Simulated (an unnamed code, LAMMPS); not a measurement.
# Structural relaxation of free surface of aqueous Na+ and H2PO4-, 5.3 mol of salt per kg of water, from a frame at 280 K (158 atoms)

How does free surface of aqueous Na+ and H2PO4-, 5.3 mol of salt per kg of water, from a frame at 280 K (158 atoms) relax, and what do bonds, charges and levels look like afterwards?

Method: Kohn-Sham DFT, LDA, PAW (set soft_2), plane waves, in the unnamed code.

## Step 1: The starting structure

The cell holds 158 atoms: 58 O, 4 P, 92 H and 4 Na. Its edges and angles: a = 10.681 Å, b = 10.681 Å, c = 24.792 Å, α = 90.0°, β = 90.0°, γ = 90.0°. 42 H2O, 4 Na+, 4 H2PO4- placed at random, at 1.41 g/cm³, as a film with 12 Å of vacuum; overlaps pushed apart, then 10 ps at 320 K with Joung-Cheatham ions (J. Phys. Chem. B 112, 9020 (2008)); MMFF94 bonds, angles, torsions, charges and radii (Halgren, J. Comput. Chem. 17, 490 (1996)) in harmonic and 12-6 forms; SPC/E water (Berendsen, Grigera and Straatsma, J. Phys. Chem. 91, 6269 (1987)). Snapshot after 20 ps at 280 K and fixed volume. Vacuum lies along c.

Before any run, some limits are plain. The network of contacts between molecules at the start is that of the classical potential that made the cell. The concentration wasn't checked against solubility and may exceed it. The functional has no dispersion term, which matters for the binding between molecules or layers, where LDA binds through overlap of densities alone. Sampling is at Γ alone, for a cell whose shortest periodic width is 11 Å.

## Step 2: Single point at the start

A single point comes first, to see the forces before anything moves.

Contents of input.yaml:

```yaml
crystal:
  lattice:
    - [10.68097, 0.0, 0.0]
    - [0.0, 10.68097, 0.0]
    - [0.0, 0.0, 24.79202]
  atoms:
    - { symbol: O, position: [0.75998, 0.48302, 0.45425] }
    - { symbol: P, position: [0.81853, 0.58788, 0.4922] }
    - { symbol: O, position: [0.94215, 0.53266, 0.51518] }
    - { symbol: O, position: [0.86511, 0.69128, 0.452] }
    [... 148 atom lines left out ...]
    - { symbol: H, position: [0.66378, 0.16318, 0.55702] }
    - { symbol: H, position: [0.74174, 0.29113, 0.54391] }
    - { symbol: Na, position: [0.44589, 0.99439, 0.55529] }
    - { symbol: Na, position: [0.5323, 0.48556, 0.44246] }
    - { symbol: Na, position: [0.04917, 0.96193, 0.66032] }
    - { symbol: Na, position: [0.56996, 0.95886, 0.35422] }
kpoints:
  mp_grid: { grid: [1, 1, 1] }
hamiltonian:
  xc: lda
scf:
  occupations: { method: fixed }
output:
  forces: true
  populations: true
  dos:
    method: { smearing: { sigma: 0.08 } }
    de: 0.1
    projected: { site_lists: { H: [H], Na: [Na], O: [O], P: [P] } }
  eigenvalues: true
```

Run with:

```bash
> dft run input.yaml --threads 4 --pin off --max-ram 8192MiB --backend cpu --events-out ev --progress --plain --runs-dir out
```

Elapsed: 41 s, on 4 threads of Arm Neoverse V2, shared host; peak memory 3.1 GiB; 2.7 min of CPU time.

Read from the output:

```
free energy                                      : -42442.5613 eV
free energy per atom                             : -268.6238 eV/atom
SCF cycles                                       : 9
r.m.s. force component                           : 0.6257 eV/Å
longest force                                    : 3.286 eV/Å
Fermi energy                                     : -3.426 eV
gap (highest filled to lowest empty level) : 3.945 eV
spilling of the projection                       : 0.01127
```

The r.m.s. force component of 0.63 eV/Å sets the starting point.

Neighbours are counted within 1.21 Å (H-O), 2.77 Å (O-Na), 2.02 Å (O-P).

Length of the force by element and coordination:

| element | coordination | atoms | mean length of the force (eV/Å) | spread | least | most |
| --- | --- | --- | --- | --- | --- | --- |
| H | all | 92 | 0.803 | 0.474 | 0.0916 | 3.29 |
| Na | all | 4 | 0.546 | 0.274 | 0.195 | 0.963 |
| Na | 5 | 2 | 0.724 | 0.239 | 0.484 | 0.963 |
| Na | 6 | 2 | 0.369 | 0.173 | 0.195 | 0.542 |
| O | all | 58 | 1.06 | 0.637 | 0.168 | 3.17 |
| O | 1 | 3 | 1.96 | 0.437 | 1.39 | 2.45 |
| O | 2 | 38 | 1.07 | 0.637 | 0.168 | 3.17 |
| O | 3 | 17 | 0.873 | 0.514 | 0.181 | 2.18 |
| P | all | 4 | 1.90 | 0.470 | 1.26 | 2.59 |

## Step 3: Relaxation

With the cell held, the atoms are moved downhill towards a nearby minimum.

input.yaml, the sections that differ from step 2:

```yaml
output:
  forces: true
relax:
  f_tol: 0.05
  max_steps: 200
# crystal, kpoints, hamiltonian, scf: as in step 2
```

The job ended after 7.3 min (4 threads; peak memory 2.7 GiB; 28 min of CPU time).

The steps of the relaxation (22 of 32):

| step | energy less that of the first step (eV) | largest force component (eV/Å) |
| --- | --- | --- |
| 1 | 0.0000 | 3.0240 |
| 2 | -4.6608 | 1.5763 |
| 4 | -8.5498 | 0.8001 |
| 5 | -9.1539 | 1.0490 |
| 7 | -9.8645 | 0.6316 |
| 8 | -10.1279 | 0.2757 |
| 10 | -10.5478 | 0.8697 |
| 11 | -10.7220 | 0.3619 |
| 13 | -10.9866 | 0.1857 |
| 14 | -11.0903 | 0.2697 |
| 16 | -11.2003 | 0.2973 |
| 17 | -11.2662 | 0.6192 |
| 19 | -11.4217 | 0.4411 |
| 20 | -11.4819 | 0.4764 |
| 22 | -11.5094 | 0.2200 |
| 23 | -11.5461 | 0.1272 |
| 25 | -11.5708 | 0.1072 |
| 26 | -11.5711 | 0.9852 |
| 28 | -11.5899 | 0.1207 |
| 29 | -11.5916 | 0.1018 |
| 31 | -11.5934 | 0.0196 |
| 32 | -11.5934 | 0.0196 |

Relaxation steps 22, 27 were tried and not accepted.

The atoms that moved most (Å):

| atom | dx | dy | dz | length |
| --- | --- | --- | --- | --- |
| H37 | 1.628 | -0.797 | -1.044 | 2.092 |
| H91 | -0.846 | -1.122 | -1.301 | 1.915 |
| H39 | 0.375 | 1.593 | 0.926 | 1.881 |
| O35 | 1.043 | -0.355 | -1.177 | 1.612 |
| O89 | -0.160 | -0.405 | -1.448 | 1.512 |
| O98 | -0.097 | -0.195 | -1.398 | 1.415 |
| H100 | -0.137 | -0.018 | -1.404 | 1.411 |
| O71 | -0.418 | 0.456 | -1.267 | 1.410 |

The relaxation changed the energy by -73.4 meV/atom, and atoms moved by 0.69 Å r.m.s., 2.1 Å at most.

## Step 4: Structure statistics after relaxation

Normalised to the volume that the atoms fill. g(r), total and by pair (bins of 0.2 Å):

| r (Å) | total | H-H | H-O | H-Na | H-P | O-O | O-Na |
| --- | --- | --- | --- | --- | --- | --- | --- |
| 0.90 | 1.49 | 0.00 | 3.48 | 0.00 | 0.00 | 0.00 | 0.00 |
| 1.10 | 3.35 | 0.00 | 7.83 | 0.00 | 0.00 | 0.00 | 0.00 |
| 1.30 | 0.22 | 0.00 | 0.53 | 0.00 | 0.00 | 0.00 | 0.00 |
| 1.50 | 1.43 | 1.17 | 1.62 | 0.00 | 0.00 | 0.00 | 0.00 |
| 1.70 | 1.33 | 1.48 | 1.89 | 0.00 | 0.00 | 0.00 | 0.00 |
| 1.90 | 0.52 | 1.17 | 0.30 | 0.00 | 0.00 | 0.00 | 0.00 |
| 2.10 | 0.69 | 1.96 | 0.00 | 0.00 | 0.78 | 0.00 | 0.00 |
| 2.30 | 0.68 | 1.29 | 0.00 | 0.33 | 2.11 | 0.07 | 8.80 |
| 2.50 | 1.03 | 0.91 | 0.22 | 0.85 | 2.02 | 3.85 | 1.43 |
| 2.70 | 1.08 | 0.73 | 0.74 | 2.53 | 2.48 | 2.60 | 0.82 |
| 2.90 | 1.15 | 0.87 | 1.58 | 3.28 | 0.90 | 0.38 | 0.00 |
| 3.10 | 1.47 | 0.75 | 2.16 | 3.11 | 0.97 | 1.04 | 0.62 |
| 3.30 | 1.16 | 0.94 | 1.50 | 0.51 | 0.17 | 1.03 | 0.78 |
| 3.50 | 1.25 | 1.26 | 1.27 | 0.91 | 1.04 | 0.98 | 1.40 |
| 3.70 | 1.12 | 1.10 | 1.08 | 0.68 | 1.22 | 1.09 | 1.94 |
| 3.90 | 1.19 | 1.34 | 1.03 | 1.08 | 2.29 | 1.10 | 1.15 |
| 4.10 | 1.13 | 1.25 | 0.93 | 0.77 | 2.06 | 1.21 | 2.24 |
| 4.30 | 1.05 | 0.95 | 1.00 | 1.09 | 1.61 | 1.33 | 1.12 |
| 4.50 | 0.99 | 0.98 | 0.90 | 1.65 | 0.63 | 1.17 | 1.01 |
| 4.70 | 0.97 | 0.96 | 0.94 | 1.00 | 0.83 | 1.10 | 1.18 |
| 4.90 | 0.93 | 0.79 | 1.06 | 1.06 | 1.07 | 0.86 | 0.85 |
| 5.10 | 1.02 | 0.98 | 1.08 | 1.13 | 1.14 | 0.85 | 0.89 |
| 5.30 | 0.97 | 0.97 | 0.98 | 0.72 | 1.19 | 0.91 | 0.51 |
| 5.50 | 1.05 | 1.00 | 1.06 | 1.46 | 1.16 | 1.01 | 1.06 |
| 5.70 | 0.90 | 0.89 | 0.89 | 0.73 | 0.74 | 0.95 | 1.08 |
| 5.90 | 0.97 | 0.98 | 0.92 | 1.07 | 1.22 | 1.01 | 1.18 |
| 6.10 | 0.98 | 0.99 | 0.98 | 1.04 | 0.84 | 1.02 | 1.03 |
| 6.30 | 0.92 | 0.80 | 0.95 | 0.93 | 1.16 | 1.04 | 0.44 |

## Step 5: Single point at the relaxed geometry

One more single point at the end of the walk gives the fuller output and checks the residual forces.

Contents of input.yaml:

```yaml
crystal:
  lattice:
    - [10.68097, 0.0, 0.0]
    - [0.0, 10.68097, 0.0]
    - [0.0, 0.0, 24.79202]
  atoms:
    - { symbol: O, position: [0.81979, 0.45422, 0.46682] }
    - { symbol: P, position: [0.86383, 0.56746, 0.50045] }
    - { symbol: O, position: [0.97615, 0.52965, 0.53598] }
    - { symbol: O, position: [0.90366, 0.67527, 0.46143] }
    [... 148 atom lines left out ...]
    - { symbol: H, position: [0.68741, 0.15278, 0.54796] }
    - { symbol: H, position: [0.7992, 0.25345, 0.53012] }
    - { symbol: Na, position: [0.45524, 0.01058, 0.55418] }
    - { symbol: Na, position: [0.4952, 0.46785, 0.45217] }
    - { symbol: Na, position: [0.06624, 0.01377, 0.67462] }
    - { symbol: Na, position: [0.58413, 0.92471, 0.36852] }
kpoints:
  mp_grid: { grid: [1, 1, 1] }
hamiltonian:
  xc: lda
scf:
  occupations: { method: fixed }
output:
  forces: true
  populations: true
  dos:
    method: { smearing: { sigma: 0.15 } }
    de: 0.1
    projected: { site_lists: { H: [H], Na: [Na], O: [O], P: [P] } }
  eigenvalues: true
  write_density: true
  write_potential: true
  volumetric_format: npy
  elf: true
```

Run time: 45 s. Hardware: 4 threads; peak memory 3.1 GiB; 2.9 min of CPU time.

The program notes that the exchange-correlation potential is rough where the density is thin.

Read from the output:

| Quantity | Value |
| --- | --- |
| free energy | -42454.1546 eV |
| free energy per atom | -268.6972 eV/atom |
| SCF cycles | 9 |
| r.m.s. force component | 0.00411 eV/Å |
| longest force | 0.02545 eV/Å |
| Fermi energy | -3.617 eV |
| gap (highest filled to lowest empty level) | 4.546 eV |
| spilling of the projection | 0.01048 |

Löwdin charges by element (they lack the spilled electrons, 0.033 e an atom on average):

| element | coordination | atoms | mean charge (e) | spread | least | most |
| --- | --- | --- | --- | --- | --- | --- |
| H | all | 92 | 0.378 | 0.0137 | 0.355 | 0.431 |
| Na | all | 4 | 0.768 | 0.007 | 0.760 | 0.779 |
| O | all | 58 | -0.710 | 0.0534 | -0.828 | -0.621 |
| P | all | 4 | 2.13 | 0.0036 | 2.13 | 2.14 |

Density of states as counts of states in windows of 1 eV (from the Fermi level), total and the larger projections:

| from (eV) | to (eV) | total | O p | H s | O s |
| --- | --- | --- | --- | --- | --- |
| -18 | -17 | 38.5 | 1.0 | 5.0 | 29.4 |
| -17 | -16 | 1.6 | 0.0 | 0.1 | 1.2 |
| -16 | -10 | 0.0 | 0.0 | 0.0 | 0.0 |
| -10 | -9 | 0.6 | 0.4 | 0.1 | 0.1 |
| -9 | -8 | 8.2 | 5.1 | 1.5 | 0.7 |
| -8 | -7 | 39.5 | 27.4 | 10.6 | 0.3 |
| -7 | -6 | 44.8 | 31.3 | 12.1 | 0.4 |
| -6 | -5 | 21.0 | 14.9 | 3.5 | 1.6 |
| -5 | -4 | 31.8 | 24.0 | 2.6 | 3.4 |
| -4 | -3 | 36.8 | 30.1 | 2.1 | 3.4 |
| -3 | -2 | 44.0 | 39.4 | 1.1 | 2.1 |
| -2 | -1 | 74.9 | 72.6 | 0.3 | 0.5 |
| -1 | 0 | 45.4 | 44.6 | 0.1 | 0.1 |
| 0 | 1 | 1.0 | 1.0 | 0.0 | 0.0 |
| 1 | 4 | 0.0 | 0.0 | 0.0 | 0.0 |
| 4 | 5 | 2.7 | 0.1 | 1.1 | 0.6 |

With fixed occupations the program's Fermi level is the highest filled level; weight inside the gap is the broadening of levels at its edges.

Between -26 and -18 eV lie 100 more states.

The levels nearest the highest filled one (over half full), pooled over k-points and spins:

| level less the highest filled one (eV) | occupation |
| --- | --- |
| -0.386 | 2 |
| -0.346 | 2 |
| -0.316 | 2 |
| -0.196 | 2 |
| -0.180 | 2 |
| 0 | 2 |
| 4.55 | 0 |
| 5.05 | 0 |
| 5.47 | 0 |
| 5.83 | 0 |
| 6.13 | 0 |
| 6.18 | 0 |

Planar average of the electrostatic potential energy along the normal, with the Fermi level as zero, after a running mean with a triangular window 4 Å wide at its base:

| height (Å) | potential energy (eV) |
| --- | --- |
| 0.0 | 6.37 |
| 0.7 | 6.43 |
| 1.4 | 6.49 |
| 2.1 | 6.55 |
| 2.8 | 6.61 |
| 3.6 | 6.68 |
| 4.3 | 6.73 |
| 5.0 | 6.65 |
| 5.6 | 6.17 |
| 6.3 | 5.36 |
| 7.0 | 4.32 |
| 7.7 | 3.39 |
| 8.4 | 2.32 |
| 9.1 | 1.48 |
| 9.9 | 0.77 |
| 10.6 | 0.71 |
| 11.3 | 0.72 |
| 12.0 | 0.95 |
| 12.7 | 1.26 |
| 13.4 | 1.57 |
| 14.0 | 1.57 |
| 14.7 | 1.08 |
| 15.6 | 0.57 |
| 16.3 | 0.91 |
| 16.9 | 2.10 |
| 17.6 | 3.48 |
| 18.3 | 4.56 |
| 19.0 | 5.24 |
| 19.7 | 5.67 |
| 20.4 | 5.91 |
| 21.1 | 6.02 |
| 21.9 | 6.11 |
| 22.6 | 6.17 |
| 23.3 | 6.23 |
| 24.0 | 6.29 |
| 24.7 | 6.35 |

Mean Löwdin charges: H +0.38, Na +0.77, O -0.71, P +2.13 e (they miss 1.0 % of the electrons, so they add up to more than the cell's charge). The largest share in the top eV of filled states is O p (99 % of the projected weight), and in the lowest eV of empty states H s (55 % of the projected weight). The potential slopes across the vacuum by 0.088 eV/Å: the slab bears a dipole, and with periodic images along the normal there is no flat vacuum level to read.

## Step 6: Outcome

| Quantity | Value |
| --- | --- |
| energy change in the relaxation | -73.38 meV/atom |
| r.m.s. displacement | 0.695 Å |
| largest displacement | 2.092 Å |
| free energy per atom | -268.6972 eV/atom |
| r.m.s. force component | 0.00411 eV/Å |
| gap (highest filled to lowest empty level) | 4.546 eV |
| wall time of the 3 DFT runs | 8.7 min |

In words: Relaxation lowers the energy by 73.4 meV/atom and moves atoms by 0.69 Å r.m.s.; the r.m.s. force component goes from 0.63 to 0.0041 eV/Å, and the gap from 3.95 to 4.55 eV. First to last step the energy falls by 11.593 eV; the largest move, 2.09 Å, is that of H37. The highest filled and lowest empty levels differ by 4.55 eV (at Γ alone); a local or semilocal functional tends to put such gaps too low.

**Limits.** The network of contacts between molecules at the start is that of the classical potential that made the cell; in DFT atoms moved by 0.69 Å r.m.s. The slab bears a dipole and has periodic images along its normal, so a spurious field crosses the vacuum.

[Logs are printed without paths, hosts, clocks, repeated set-up lines and the standing remarks that a program may print on its own settings, such as how far it seeks lower states.]

[Hosts, paths, dates, database ids (printed as entryN), source tags and the programs' standing remarks are cut or masked in the printed files.]

[The MMFF94 radii named for the starting cell were scaled by 0.96; in molecules described by MMFF94, hydrogen bound to N, O or S took a small fixed 12-6 site in their place.]
